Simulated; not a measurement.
Computed results, one entry a study.

```
Effective band structure of GdMg3
1.0
     0.00000    3.65500    3.65500
     3.65500    0.00000    3.65500
     3.65500    3.65500    0.00000
Gd Mg
1 3
Direct
  0.00000 0.00000 0.00000
  0.75000 0.75000 0.75000
  0.25000 0.25000 0.25000
  0.50000 0.50000 0.50000
# method: DFT, LDA+U, plane-wave PAW, default files, scalar-relativistic
# program: unnamed code
# settings: cutoff 420 eV, 8×8×8 k-mesh, Fermi-Dirac occupations, smearing width 0.05 eV, collinear spin, photon energies (21.2, 40.8, 600, 1486.7, 5950) eV, gaussian fwhm 0.15 eV, lorentzian fwhm at zero 0.2 eV, lorentzian slope 0.08 eV per eV, sample temperature 20 K, light unpolarised, analyser angle 60 deg from the beam (unpolarised) or the polarisation (linear), emission gaussian fwhm 0.8 eV, DOS k mesh 12×12×12, DOS method tetrahedron, spectral half width 0.2 eV, supercell matrix ([2, 1, 1], [1, 2, 1], [1, 1, 2]), paw, starting moments 7 0 0 0 μB
# cost: 1 run, 9.4 s in all on 4 threads of Intel Xeon Platinum 8488C (Sapphire Rapids), shared host (the runs of this entry)
# notes: The run is spin-polarised, with a total moment of 7.40 μB a cell (absolute 7.45). The program’s warnings: filled band counts differ across k points. Band theory can’t give the multiplets or the screened and unscreened peaks that open f shells show in photoemission, so the f part is a rough guide. Spin–orbit coupling is left out, which matters for the heavy atoms here.
# least gap of the main run, on its meshes and path: under 0.05 eV or none
# weight of the stored levels near the edges (6 eV each way at most) held by levels of under half a state: 47 %, in 14.5 levels a point
# strongest listed peak within 13 eV of the zero, at 1486.7 eV: 8.5 eV binding, mostly Gd 4f
# strongest listed peak within 13 eV of the zero, at 21.2 eV: 0.8 eV binding, mostly Gd 5d
# Gd 4f centre of the filled part: -8.48 eV (7.0 states an atom)
```

[Logs are printed without paths, hosts, clocks, repeated set-up lines and the standing remarks that a program may print on its own settings, such as how far it seeks lower states.]

[Hosts, paths, dates, database ids (printed as entryN), source tags and the programs' standing remarks are cut or masked in the printed files.]

[Maps of the electrostatic potential energy from the program leave out the sawtooth potential of an applied field or a dipole correction, so their vacuum need not be flat; work functions include it.]
